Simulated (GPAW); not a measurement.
# Sc K ELNES/XANES of Sc on a Y site in YB2 from DFT, part 3 of 3

What would an atomic-resolution core-loss or X-ray measurement see at and around this defect? System: Sc on a Y site in YB2.

GPAW 26.7.0; X-ray absorption from dipole matrix elements to empty bands, plane-wave PAW LDA.

So far. Step 5 (Spectrum with XCH, Sc atom 1): Main maxima below 27 eV (height): 14.0 eV (2.31) and 21.6 eV (1.04). A K edge sees empty p states. The first eV above the zero hold little dipole weight, as the lowest empty bands are of d character; the main edge, of 4p character, rises through 0.6 near 6 eV above the zero. Step 5 (Spectrum with XCH, Sc atom 1): The total-energy difference is 4492.92 eV.

### 7. Spectrum with XCH, B atom 12

The holes are 6.6 Å apart. The excited electron is kept in the cell, where it fills the lowest empty states and screens the hole. After the field has converged, empty bands are computed with the density fixed and the dipole matrix elements are summed.

The absorber has 2 B at 1.88 Å and 1 B at 1.93 Å (distorted trigonal planar; 2.7 Å from the defect atom).

xas.py

```python
import numpy as np
from ase import Atoms
from ase.parallel import parprint, paropen
from gpaw import GPAW, PW, FermiDirac, Mixer, MixerDif, setup_paths
from gpaw.test import gen
setup_paths.insert(0, '.')
gen('B', name='fch1s', xcname='LDA', corehole=(1, 0, 1), write_xml=True)
from gpaw.mpi import world
world.barrier()

atoms = Atoms('ScY7B16',
    cell=[[6.6084, 0, 0],
     [-3.3042, 5.72304228, 0],
     [0, 0, 7.693]],
    scaled_positions=[[0, 0, 0],
     [0, 0, 0.5],
     [0, 0.5, 0],
     [0.5, 0, 0],
     [0, 0.5, 0.5],
     [0.5, 0, 0.5],
     [0.5, 0.5, 0],
     [0.5, 0.5, 0.5],
     [0.3289672, 0.1644836, 0.2474182],
     [0.3289672, 0.1644836, 0.7525818],
     [0.3333334, 0.6666666, 0.2486617],
     [0.8355164, 0.1644836, 0.2474184],
     [0.3333334, 0.6666666, 0.7513383],
     [0.8355164, 0.1644836, 0.7525816],
     [0.8355164, 0.6710328, 0.2474182],
     [0.8355164, 0.6710328, 0.7525818],
     [0.1644836, 0.3289672, 0.2474182],
     [0.1644836, 0.3289672, 0.7525818],
     [0.1644836, 0.8355164, 0.2474184],
     [0.6666666, 0.3333334, 0.2486617],
     [0.1644836, 0.8355164, 0.7525816],
     [0.6666666, 0.3333334, 0.7513383],
     [0.6710328, 0.8355164, 0.2474182],
     [0.6710328, 0.8355164, 0.7525818]],
    pbc=True)
atoms.calc = calc = GPAW(legacy_gpaw=True, mode=PW(400, force_complex_dtype=True), xc='LDA', setups={11: 'fch1s'},
    kpts={'size': (3, 3, 2), 'gamma': True}, occupations=FermiDirac(0.1),
    charge=-1, mixer=Mixer(0.1, 5, 50), maxiter=150,
    convergence={'density': 0.0001, 'eigenstates': 1e-6}, txt='scf.txt')
energy = atoms.get_potential_energy() + calc.get_reference_energy()
ef = calc.get_fermi_level()
out = dict(energy=energy, fermi=ef, forces=atoms.get_forces().tolist())
parprint(f'all-electron energy {energy:.4f} eV, Fermi level {ef:.4f} eV')
ev = np.array([[calc.get_eigenvalues(k, s) for k in range(len(calc.get_ibz_k_points()))] for s in range(calc.get_number_of_spins())])
out['homo'], out['lumo'], out['counts'] = ev[ev < ef].max(), ev[ev > ef].min(), sorted(set((ev < ef).sum((0, 2)).tolist()))
out['filled'] = (ev[:, 0] < ef).sum(1).tolist()

from ase.units import Ha
from gpaw.xas import dipole_matrix_elements
nb = int(calc.get_number_of_electrons() / 2) + 177
top, nb = nb, nb + 8 + nb // 12
nscf = calc.fixed_density(kpts={'size': (4, 4, 3), 'gamma': True}, nbands=nb,
    convergence={'bands': top, 'eigenstates': 5e-3}, maxiter=60, txt='nscf.txt')
cell = atoms.cell.array
ops = [cell.T @ U.T @ np.linalg.inv(cell.T) for U in nscf.wfs.kd.symmetry.op_scc]
E = np.arange(-6, 28, 0.1)
fwhm = np.interp(E, [4, 25], [0.9, 3.5])
Y, X, zero, highest = 0, 0, 1e9, 1e9
for spin in range(nscf.get_number_of_spins()):
    wfs = nscf.wfs
    mine = wfs.bd.get_slice()  # this rank's bands
    A = dipole_matrix_elements(wfs.setups[11])
    eps = np.zeros((wfs.kd.nibzkpts, nb))
    d = np.zeros((3, A.shape[1], wfs.kd.nibzkpts, nb), complex)
    for kpt in wfs.kpt_u:
        if kpt.s == spin and 11 in kpt.P_ani:
            eps[kpt.k, mine] = kpt.eps_n * Ha
            d[:, :, kpt.k, mine] = (kpt.weight * wfs.nspins / 2) ** 0.5 * np.inner(A, kpt.P_ani[11])
    world.sum(eps)
    world.sum(d)
    T = np.einsum('amkn,bmkn->abkn', d, d.conj()).real
    T = sum(np.einsum('ai,ijkn,bj->abkn', R, T, R) for R in ops) / len(ops)
    empty = eps > ef
    zero, highest = min(zero, eps[empty].min()), min(highest, eps[:, top - 1].min())
    lines = [(eps, T, empty)] if spin == 0 else lines + [(eps, T, empty)]
for eps, T, empty in lines:
    f = np.einsum('aakn->akn', T).reshape(3, -1)
    x = eps.ravel() - zero
    w = np.interp(x, E, fwhm) / 2.35482
    g = np.exp(-0.5 * ((E[:, None] - x) / w) ** 2) / (w * (2 * np.pi) ** 0.5)
    Y = Y + (f * empty.ravel()) @ g.T
    X = X + (f * ~empty.ravel()) @ g.T
out.update(E=E.round(2).tolist(), xas=Y.tolist(), xes=X.tolist(), zero=zero, valid=highest - zero, nk=len(eps), nb=nb)
for i in range(0, len(E), 10):
    parprint(f'{E[i]:7.2f}', *(f'{v:10.3e}' for v in Y[:, i]))
import json
with paropen('out.json', 'w') as f:
    json.dump(out, f)
```

Command:

```bash
OMP_NUM_THREADS=1 mpirun -n 4 gpaw python xas.py
```

Numbers of over 12 decimals in the logs are rounded to 6 here.

What it wrote:

```text
Input parameters:
  charge: -1
  convergence: {density: 0.0001,
                eigenstates: 1e-06}
  kpts: {gamma: True,
         size: (3, 3, 2)}
  maxiter: 150
  mixer: {backend: pulay,
          beta: 0.1,
          method: separate,
          nmaxold: 5,
          weight: 50}
  mode: {ecut: 400.0,
         force_complex_dtype: True,
         name: pw}
  occupations: {fixmagmom: False,
[...]
*p    :     0.346334
*d    :     0.000000
--------------------------------

Diagonalizing with gridspacing h=0.050

state   all-electron     PAW
-------------------------------
2s:      -0.864526    -0.865247
2p:      -0.653666    -0.654690
*d:                   -0.075592
*f:                   -0.015154
-------------------------------
all-electron energy -675245.0606 eV, Fermi level 8.5305 eV
[...]
26.00  2.850e-04  2.749e-04  3.013e-04
  27.00  2.532e-04  2.504e-04  2.333e-04
[key lines of the parts left out:]
Converged after 16 iterations.
Dipole moment: (-0.321982, 0.185897, -0.120403) |e|*Ang
Free energy:   -191.369592
Fermi level: 8.53050
```

Elapsed: 4.1 min, on 4 MPI ranks of Arm Neoverse V2, shared host; peak memory 0.66 GiB.

The B K spectrum, B atom 12, excited-electron core hole (neutral cell) (energy from the lowest empty level; intensity scaled to a mean of 1 over the first 20 eV):

| E (eV) | isotropic | ε ∥ x | ε ∥ y | ε ∥ z |
| --- | --- | --- | --- | --- |
| -2.0 | 0.00 | 0.00 | 0.00 | 0.00 |
| -1.0 | 0.00 | 0.00 | 0.00 | 0.00 |
| 0.0 | 0.16 | 0.12 | 0.12 | 0.24 |
| 1.0 | 0.25 | 0.16 | 0.16 | 0.42 |
| 2.0 | 0.56 | 0.37 | 0.36 | 0.95 |
| 3.0 | 1.05 | 0.95 | 0.94 | 1.26 |
| 4.0 | 1.07 | 1.17 | 1.06 | 0.96 |
| 5.0 | 1.44 | 1.56 | 1.23 | 1.53 |
| 6.0 | 1.81 | 1.64 | 1.53 | 2.25 |
| 7.0 | 1.90 | 1.63 | 1.74 | 2.34 |
| 8.0 | 1.69 | 1.74 | 1.90 | 1.45 |
| 9.0 | 1.68 | 2.02 | 2.11 | 0.92 |
| 10.0 | 1.72 | 2.19 | 2.16 | 0.80 |
| 11.0 | 1.47 | 1.82 | 1.82 | 0.79 |
| 12.0 | 0.96 | 1.08 | 1.13 | 0.68 |
| 13.0 | 0.82 | 0.99 | 1.02 | 0.46 |
| 14.0 | 0.86 | 1.10 | 1.10 | 0.39 |
| 15.0 | 0.71 | 0.85 | 0.85 | 0.43 |
| 16.0 | 0.50 | 0.51 | 0.52 | 0.46 |
| 17.0 | 0.40 | 0.33 | 0.35 | 0.51 |
| 18.0 | 0.37 | 0.25 | 0.27 | 0.58 |
| 19.0 | 0.37 | 0.22 | 0.25 | 0.65 |
| 20.0 | 0.42 | 0.27 | 0.29 | 0.70 |
| 21.0 | 0.52 | 0.37 | 0.39 | 0.79 |
| 22.0 | 0.64 | 0.50 | 0.54 | 0.89 |
| 23.0 | 0.73 | 0.62 | 0.65 | 0.93 |
| 24.0 | 0.74 | 0.67 | 0.67 | 0.88 |
| 25.0 | 0.67 | 0.64 | 0.62 | 0.75 |
| 26.0 | 0.57 | 0.56 | 0.54 | 0.59 |
| 27.0 | 0.49 | 0.50 | 0.49 | 0.46 |

Main maxima below 24 eV (height): 0.6 eV (0.29), 2.9 eV (1.05), 6.6 eV (1.95), 10.0 eV (1.72), 13.8 eV (0.87) and 23.6 eV (0.75). A K edge sees empty p states on the absorber.

The total-energy difference is 189.91 eV. One term is added: -5.56 eV, since the hole is spin-paired here and a spin-polarised one costs that much less in the free atom (computed apart). The photon energy is then 184.35 eV. The functional leaves an error in such absolute values: in the free atom LDA prices this hole 2.2 eV below PBE (computed apart), and PBE is itself good to a few eV.

### 8. Spectrum with XCH, B atom 22

The holes are 6.6 Å apart. The excited electron is kept in the cell, where it fills the lowest empty states and screens the hole. After the field has converged, empty bands are computed with the density fixed and the dipole matrix elements are summed.

The absorber has 3 B at 1.93 Å (trigonal planar; 4.3 Å from the defect atom).

xas.py, as its differences from that of step 7:

```diff
@@ -39,3 +39,3 @@
     pbc=True)
-atoms.calc = calc = GPAW(legacy_gpaw=True, mode=PW(400, force_complex_dtype=True), xc='LDA', setups={11: 'fch1s'},
+atoms.calc = calc = GPAW(legacy_gpaw=True, mode=PW(400, force_complex_dtype=True), xc='LDA', setups={21: 'fch1s'},
     kpts={'size': (3, 3, 2), 'gamma': True}, occupations=FermiDirac(0.1),
@@ -65,3 +65,3 @@
     mine = wfs.bd.get_slice()  # this rank's bands
-    A = dipole_matrix_elements(wfs.setups[11])
+    A = dipole_matrix_elements(wfs.setups[21])
     eps = np.zeros((wfs.kd.nibzkpts, nb))
@@ -69,5 +69,5 @@
     for kpt in wfs.kpt_u:
-        if kpt.s == spin and 11 in kpt.P_ani:
+        if kpt.s == spin and 21 in kpt.P_ani:
             eps[kpt.k, mine] = kpt.eps_n * Ha
-            d[:, :, kpt.k, mine] = (kpt.weight * wfs.nspins / 2) ** 0.5 * np.inner(A, kpt.P_ani[11])
+            d[:, :, kpt.k, mine] = (kpt.weight * wfs.nspins / 2) ** 0.5 * np.inner(A, kpt.P_ani[21])
     world.sum(eps)
```

What it wrote:

```text
Input parameters:
  charge: -1
  convergence: {density: 0.0001,
                eigenstates: 1e-06}
  kpts: {gamma: True,
         size: (3, 3, 2)}
  maxiter: 150
  mixer: {backend: pulay,
          beta: 0.1,
          method: separate,
          nmaxold: 5,
          weight: 50}
  mode: {ecut: 400.0,
         force_complex_dtype: True,
         name: pw}
  occupations: {fixmagmom: False,
[...]
*p    :     0.346334
*d    :     0.000000
--------------------------------

Diagonalizing with gridspacing h=0.050

state   all-electron     PAW
-------------------------------
2s:      -0.864526    -0.865247
2p:      -0.653666    -0.654690
*d:                   -0.075592
*f:                   -0.015154
-------------------------------
all-electron energy -675245.0603 eV, Fermi level 8.5314 eV
[...]
26.00  2.691e-04  2.691e-04  2.878e-04
  27.00  2.489e-04  2.489e-04  2.336e-04
[key lines of the parts left out:]
Converged after 17 iterations.
Dipole moment: (0.096105, -0.055486, 0.120458) |e|*Ang
Free energy:   -191.367049
Fermi level: 8.53137
```

Elapsed: 4.1 min, on 4 MPI ranks; peak memory 0.65 GiB; 16 min of CPU time.

The B K spectrum, B atom 22, excited-electron core hole (neutral cell) (energy from the lowest empty level; intensity scaled to a mean of 1 over the first 20 eV):

```
E (eV)  isotropic  ε ∥ x  ε ∥ z
  -2.0       0.00   0.00   0.00
  -1.5       0.00   0.00   0.00
  -1.0       0.00   0.00   0.00
  -0.5       0.02   0.02   0.03
   0.0       0.14   0.12   0.16
   0.5       0.27   0.25   0.33
   1.0       0.26   0.18   0.42
   1.5       0.29   0.15   0.57
   2.0       0.59   0.39   0.99
   2.5       0.84   0.67   1.17
   3.0       0.99   1.01   0.97
   3.5       0.95   1.06   0.74
   4.0       1.14   1.27   0.90
   4.5       1.35   1.52   1.01
   5.0       1.36   1.39   1.28
   5.5       1.51   1.37   1.79
   6.0       1.91   1.67   2.40
   6.5       2.16   1.87   2.72
   7.0       2.12   1.92   2.52
   7.5       1.97   1.96   1.97
   8.0       1.90   2.12   1.46
   8.5       1.84   2.21   1.10
   9.0       1.72   2.15   0.85
   9.5       1.63   2.06   0.78
  10.0       1.59   1.97   0.84
  10.5       1.51   1.81   0.90
  11.0       1.31   1.52   0.90
  11.5       1.07   1.18   0.85
  12.0       0.86   0.91   0.76
  12.5       0.75   0.81   0.62
  13.0       0.74   0.87   0.49
  13.5       0.79   0.98   0.41
  14.0       0.83   1.05   0.38
  14.5       0.80   1.01   0.39
  15.0       0.72   0.88   0.40
  15.5       0.62   0.72   0.41
  16.0       0.52   0.57   0.43
  16.5       0.45   0.45   0.46
  17.0       0.41   0.36   0.50
  17.5       0.38   0.29   0.54
  18.0       0.35   0.24   0.58
  18.5       0.35   0.21   0.61
  19.0       0.35   0.21   0.64
  19.5       0.37   0.23   0.66
  20.0       0.40   0.26   0.69
  20.5       0.45   0.31   0.73
  21.0       0.51   0.37   0.79
  21.5       0.58   0.44   0.85
  22.0       0.65   0.52   0.91
  22.5       0.70   0.58   0.94
  23.0       0.73   0.62   0.95
  23.5       0.74   0.65   0.92
  24.0       0.72   0.64   0.87
  24.5       0.69   0.63   0.80
  25.0       0.64   0.60   0.72
  25.5       0.59   0.56   0.64
  26.0       0.54   0.53   0.57
  26.5       0.51   0.51   0.51
  27.0       0.48   0.49   0.46
  27.5       0.47   0.49   0.44
```

Main maxima below 24 eV (height): 6.7 eV (2.17), 14.1 eV (0.83) and 23.4 eV (0.74). 

The total-energy difference is 189.91 eV. With the free-atom term of -5.56 eV for this edge, the photon energy is 184.35 eV.

### 9. The sites side by side

```
atom                                                                             surroundings  onset shift (eV)  energy of the highest intensity below 24 eV
  12  2 B at 1.88 Å and 1 B at 1.93 Å (distorted trigonal planar; 2.7 Å from the defect atom)             +0.00                                          6.6
  22                              3 B at 1.93 Å (trigonal planar; 4.3 Å from the defect atom)             +0.00                                          6.7
```

On one energy scale, from the first site's zero:

```
E (eV)  atom 12  atom 22
  -2.0     0.00     0.00
  -1.0     0.00     0.00
   0.0     0.16     0.14
   1.0     0.25     0.26
   2.0     0.56     0.59
   3.0     1.05     0.99
   4.0     1.07     1.14
   5.0     1.44     1.36
   6.0     1.81     1.91
   7.0     1.90     2.12
   8.0     1.69     1.90
   9.0     1.68     1.72
  10.0     1.72     1.59
  11.0     1.47     1.31
  12.0     0.96     0.86
  13.0     0.82     0.74
  14.0     0.86     0.83
  15.0     0.71     0.72
  16.0     0.50     0.52
  17.0     0.40     0.41
  18.0     0.37     0.35
  19.0     0.37     0.35
  20.0     0.42     0.40
  21.0     0.52     0.51
  22.0     0.64     0.65
  23.0     0.73     0.73
  24.0     0.74     0.72
  25.0     0.67     0.64
  26.0     0.57     0.54
  27.0     0.49     0.48
```

### 10. What came out

* absorber and edge: Sc K, atom 1 of the ground-state input (counted from 1)
* surroundings: 12 B at 2.68 Å (12-fold; the defect atom itself)
* highest intensity below 24 eV: 14.0 eV above the zero, height 2.31
* photon energy of the zero, with the added terms: 4471.2 eV (raw 4492.9 eV; LDA puts this hole about 12 eV below PBE, itself good to a few eV)

In words: The Sc K edge of atom 1, with 12 B at 2.68 Å (12-fold; the defect atom itself), has its highest intensity of the first 24 eV at 14.0 eV above the zero, near 4485 eV in photon energy (LDA puts this hole about 12 eV below PBE, itself good to a few eV), 2.3 times the mean level of the first 20 eV (Gaussian full width 0.9 eV up to 4 eV, rising linearly to 3.5 eV at 25 eV). The B K spectra of the 2 sites differ in shape by up to 8 % r.m.s. after the best shift, and their zeros spread over 0.00 eV. At the Sc K edge of atom 1 polarisation matters most near 14.6 eV, where the curves differ by 1.4 on this scale. Quadrupole 1s→3d transitions, which feed the pre-edge, are not in the dipole spectrum. In so small a cell the defects form an ordered array, and no site is far from one. The mesh is coarse (0.27 Å⁻¹ between points), so small maxima may be mesh ripples. Lifetime broadening is put in by hand, and intensities beyond about 20 eV depend on it and on the partial waves.

[Banner, clock and machine lines of the logs are left out without a mark of their own.]

[Logs are printed without paths, hosts, clocks, repeated set-up lines and the standing remarks that a program may print on its own settings, such as how far it seeks lower states.]

[Hosts, paths, dates, database ids (printed as entryN), source tags and the programs' standing remarks are cut or masked in the printed files.]

[Lists of maxima count a maximum above −3 eV only where it reaches 4 % of the highest in the window and stands out from its surroundings by 2 % of it (1.5 % where it reaches 55 %); shoulders and weaker maxima are passed over, and of the rest the first, up to two pre-edge ones and the few strongest are named.]
